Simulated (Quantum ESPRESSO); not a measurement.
**KCo2Se2: parallel and opposed starts**

Does KCo2Se2 prefer parallel or opposed moments, or none?

Program: Quantum ESPRESSO 7.5. Level of theory: LDA; plane waves with GBRV 1.5 LDA potentials, no spin-orbit coupling. Results are calculated unless marked as measured.

This is a report of a sequence of runs, with most program output left out.

**1. Starting point**

Symmetry: I4/mmm, No. 139, tetragonal system. Conventional cell: a = 3.898 Å, b = 3.898 Å, c = 13.341 Å, α = 90.00°, β = 90.00°, γ = 90.00°. K has 8 Se at 3.41 Å nearest. Nearest to Co lie 4 Se at 2.35 Å. Nearest to Se lie 4 Co at 2.35 Å and 4 K at 3.41 Å. Farther neighbours and most contacts between anions are not listed.

Structure file:

```cif
data_structure
_symmetry_space_group_name_H-M 'I4/mmm'
_symmetry_Int_Tables_number 139
_cell_length_a 3.8976
_cell_length_b 3.8976
_cell_length_c 13.3405
_cell_angle_alpha 90.000
_cell_angle_beta 90.000
_cell_angle_gamma 90.000
_cell_volume 202.66
loop_
_atom_site_label
_atom_site_type_symbol
_atom_site_symmetry_multiplicity
_atom_site_Wyckoff_symbol
_atom_site_fract_x
_atom_site_fract_y
_atom_site_fract_z
_atom_site_occupancy
K1 K 2 a 0.00000 0.00000 0.00000 1
Co1 Co 4 d 0.50000 0.00000 0.25000 1
Se1 Se 4 e 0.00000 0.00000 0.34907 1
```

The cell comes from Materials Project 2023-11-01, a database of computed structures, and need not be the stable phase.

**2. Run 1, typed as ferro ++**

The signs are those of the starting moments on the seeded atoms, the atoms that are given a moment.

pw.in

```
&CONTROL
  calculation = 'scf'
  prefix = 'pwscf'
  outdir = './tmp'
  pseudo_dir = './pseudo'
  disk_io = 'nowf'
/
&SYSTEM
  ibrav = 0
  nat = 5
  ntyp = 3
  ecutwfc = 40
  ecutrho = 280
  nbnd = 40
  occupations = 'smearing'
  smearing = 'fd'
  degauss = 0.00367493
  nspin = 2
  starting_magnetization(1) = 0
  starting_magnetization(2) = 0.1765
  starting_magnetization(3) = 0
/
&ELECTRONS
  conv_thr = 1d-08
  electron_maxstep = 150
  mixing_beta = 0.3
/
ATOMIC_SPECIES
K      39.0983 k_lda_v1.4.uspp.F.UPF
Co     58.9332 co_lda_v1.2.uspp.F.UPF
Se     78.9710 se_lda_v1.uspp.F.UPF
CELL_PARAMETERS angstrom
  -1.9488060000    1.9488060000    6.6702700000
   1.9488060000   -1.9488060000    6.6702700000
   1.9488060000    1.9488060000   -6.6702700000
ATOMIC_POSITIONS crystal
K       0.0000000000    0.0000000000    0.0000000000
Co      0.2500000000    0.7500000000    0.5000000000
Co      0.7500000000    0.2500000000    0.5000000000
Se      0.3490740000    0.3490740000    0.0000000000
Se      0.6509260000    0.6509260000    0.0000000000
K_POINTS automatic
8 8 8 0 0 0
```

The run is started by

```console
$ OMP_NUM_THREADS=1 mpirun -n 4 pw.x -nk 4 -in pw.in > pw.out
```

Wall time 4.1 min (4 MPI ranks of Arm Neoverse V2, shared host); peak memory 0.83 GiB.

Spin moment in the atom's sphere by atom:

```
atom  spin moment in the atom's sphere (μB)
  K1                                  0.020
 Co2                                  0.963
 Co3                                  0.963
 Se4                                  0.039
 Se5                                  0.039
```

This step gave:

```yaml
smearing_term_ts: 0.03054 eV
magnetization: 2.173 μB
absolute_magnetization: 2.226 μB
final_state: ferromagnetic
```

**3. Start 2: antiferro +−**

pw.in: that of step 2 with these lines changed.

```diff
@@ -10,6 +10,6 @@
   nat = 5
-  ntyp = 3
+  ntyp = 4
   ecutwfc = 40
   ecutrho = 280
-  nbnd = 40
+  nbnd = 37
   occupations = 'smearing'
@@ -20,3 +20,4 @@
   starting_magnetization(2) = 0.1765
-  starting_magnetization(3) = 0
+  starting_magnetization(3) = -0.1765
+  starting_magnetization(4) = 0
 /
@@ -29,3 +30,4 @@
 K      39.0983 k_lda_v1.4.uspp.F.UPF
-Co     58.9332 co_lda_v1.2.uspp.F.UPF
+Co1    58.9332 co_lda_v1.2.uspp.F.UPF
+Co2    58.9332 co_lda_v1.2.uspp.F.UPF
 Se     78.9710 se_lda_v1.uspp.F.UPF
@@ -37,4 +39,4 @@
 K       0.0000000000    0.0000000000    0.0000000000
-Co      0.2500000000    0.7500000000    0.5000000000
-Co      0.7500000000    0.2500000000    0.5000000000
+Co1     0.2500000000    0.7500000000    0.5000000000
+Co2     0.7500000000    0.2500000000    0.5000000000
 Se      0.3490740000    0.3490740000    0.0000000000
```

Run time: 6.8 min. Hardware: 4 MPI ranks; peak memory 0.82 GiB; 27 min of CPU time.

Spin moment in the atom's sphere by atom:

```
atom  spin moment in the atom's sphere (μB)
  K1                                 0.0000
 Co2                                 0.0000
 Co3                                 0.0002
 Se4                                 0.0000
 Se5                                 0.0000
```

Numbers from this step:

```
smearing term TS       : 0.07774 eV
magnetization          : 0 μB
absolute magnetization : 0 μB
final state            : non-magnetic
```

**4. Run 3 (antiferro q=(0,0,1/2) +−+−)**

This order needs a doubled cell of 10 atoms. The wavevector q is in fractions of the reciprocal vectors of the crystal's primitive cell, as the cells of these inputs are built from it; moments change sign between cells as cos(2π q·R).

pw.in

```
&CONTROL
  calculation = 'scf'
  prefix = 'pwscf'
  outdir = './tmp'
  pseudo_dir = './pseudo'
  disk_io = 'nowf'
/
&SYSTEM
  ibrav = 0
  nat = 10
  ntyp = 4
  ecutwfc = 40
  ecutrho = 280
  nbnd = 70
  occupations = 'smearing'
  smearing = 'fd'
  degauss = 0.00367493
  nspin = 2
  starting_magnetization(1) = 0
  starting_magnetization(2) = 0.1765
  starting_magnetization(3) = -0.1765
  starting_magnetization(4) = 0
/
&ELECTRONS
  conv_thr = 2d-08
  electron_maxstep = 150
  mixing_beta = 0.3
/
ATOMIC_SPECIES
K      39.0983 k_lda_v1.4.uspp.F.UPF
Co1    58.9332 co_lda_v1.2.uspp.F.UPF
Co2    58.9332 co_lda_v1.2.uspp.F.UPF
Se     78.9710 se_lda_v1.uspp.F.UPF
CELL_PARAMETERS angstrom
  -1.9488060000    1.9488060000    6.6702700000
   1.9488060000   -1.9488060000    6.6702700000
   3.8976120000    3.8976120000  -13.3405400000
ATOMIC_POSITIONS crystal
K       0.0000000000    0.0000000000    0.0000000000
K       0.0000000000    0.0000000000    0.5000000000
Co1     0.2500000000    0.7500000000    0.2500000000
Co2     0.2500000000    0.7500000000    0.7500000000
Co1     0.7500000000    0.2500000000    0.2500000000
Co2     0.7500000000    0.2500000000    0.7500000000
Se      0.3490740000    0.3490740000    0.0000000000
Se      0.3490740000    0.3490740000    0.5000000000
Se      0.6509260000    0.6509260000    0.0000000000
Se      0.6509260000    0.6509260000    0.5000000000
K_POINTS automatic
8 8 4 0 0 0
```

The job ended after 18 min (4 MPI ranks; peak memory 1.8 GiB).

Spin moment in the atom's sphere by atom:

```
atom  spin moment in the atom's sphere (μB)
  K1                                  0.000
  K2                                  0.000
 Co3                                  0.975
 Co4                                 -0.973
 Co5                                  0.975
 Co6                                 -0.973
 Se7                                  0.000
 Se8                                  0.000
 Se9                                  0.000
Se10                                  0.000
```

Numbers from this step:

| Item | Value |
| --- | --- |
| smearing term TS | 0.09791 eV |
| magnetization | 0.006 μB |
| absolute magnetization | 4.286 μB |
| final state | antiferromagnetic |

**5. Run 4, typed as no spin polarisation**

pw.in

```
&CONTROL
  calculation = 'scf'
  prefix = 'pwscf'
  outdir = './tmp'
  pseudo_dir = './pseudo'
  disk_io = 'nowf'
/
&SYSTEM
  ibrav = 0
  nat = 5
  ntyp = 3
  ecutwfc = 40
  ecutrho = 280
  nbnd = 37
  occupations = 'smearing'
  smearing = 'fd'
  degauss = 0.00367493
/
&ELECTRONS
  conv_thr = 1d-08
  electron_maxstep = 150
  mixing_beta = 0.3
/
ATOMIC_SPECIES
K      39.0983 k_lda_v1.4.uspp.F.UPF
Co     58.9332 co_lda_v1.2.uspp.F.UPF
Se     78.9710 se_lda_v1.uspp.F.UPF
CELL_PARAMETERS angstrom
  -1.9488060000    1.9488060000    6.6702700000
   1.9488060000   -1.9488060000    6.6702700000
   1.9488060000    1.9488060000   -6.6702700000
ATOMIC_POSITIONS crystal
K       0.0000000000    0.0000000000    0.0000000000
Co      0.2500000000    0.7500000000    0.5000000000
Co      0.7500000000    0.2500000000    0.5000000000
Se      0.3490740000    0.3490740000    0.0000000000
Se      0.6509260000    0.6509260000    0.0000000000
K_POINTS automatic
8 8 8 0 0 0
```

Wall time 1.7 min (4 MPI ranks); peak memory 0.62 GiB.

This step gave:

| Quantity | Value |
| --- | --- |
| smearing term TS | 0.07774 eV |
| final state | non-magnetic (no spin polarisation) |

**6. Ranking**

An order is kept where moments of 0.15 μB or more survive with the typed signs; meshes match where a doubled cell samples the same k points as the first cell.

Orders:

```
                     start        final state  typed order kept  energy over the lowest (meV a seeded atom)  largest site moment (μB)  net moment (μB a cell of the first run)  mesh matched  CPU time (s)
                  ferro ++      ferromagnetic               yes                                           0                    0.9631                                    2.173           yes         983.2
              antiferro +-       non-magnetic                no                                       65.95                         0                                        0           yes          1637
antiferro q=(0,0,1/2) +-+-  antiferromagnetic               yes                                       29.11                    0.9754                                 0.002829           yes          4304
      no spin polarisation       non-magnetic                 -                                       65.95                         0                                        0           yes         409.2
```

**7. Results**

```
lowest state found      : ferromagnetic (from ferro ++)
largest site moment     : 0.963 μB
next state with moments : antiferromagnetic, 29.1 meV a seeded atom higher
state without moments   : 65.9 meV a seeded atom higher
```

In words: The smearing terms TS of the orders run from 15 to 24 meV a seeded atom, so the differences would change at a smaller width: an order with a larger TS is lowered more by the smearing. 1 start lost its moments. This is the lowest of 4 collinear or spinless starts, no proof of the ground state.

[Logs and program files are shortened in this print: banners, set-up blocks, solver, clock and traceback lines can be left out without a mark of their own.]

[Logs are printed without paths, hosts, clocks, repeated set-up lines and the standing remarks that a program may print on its own settings, such as how far it seeks lower states.]

[Hosts, paths, dates, database ids (printed as entryN), source tags and the programs' standing remarks are cut or masked in the printed files.]

[Where a cell is said to come from a database of computed structures, the database is the Materials Project.]
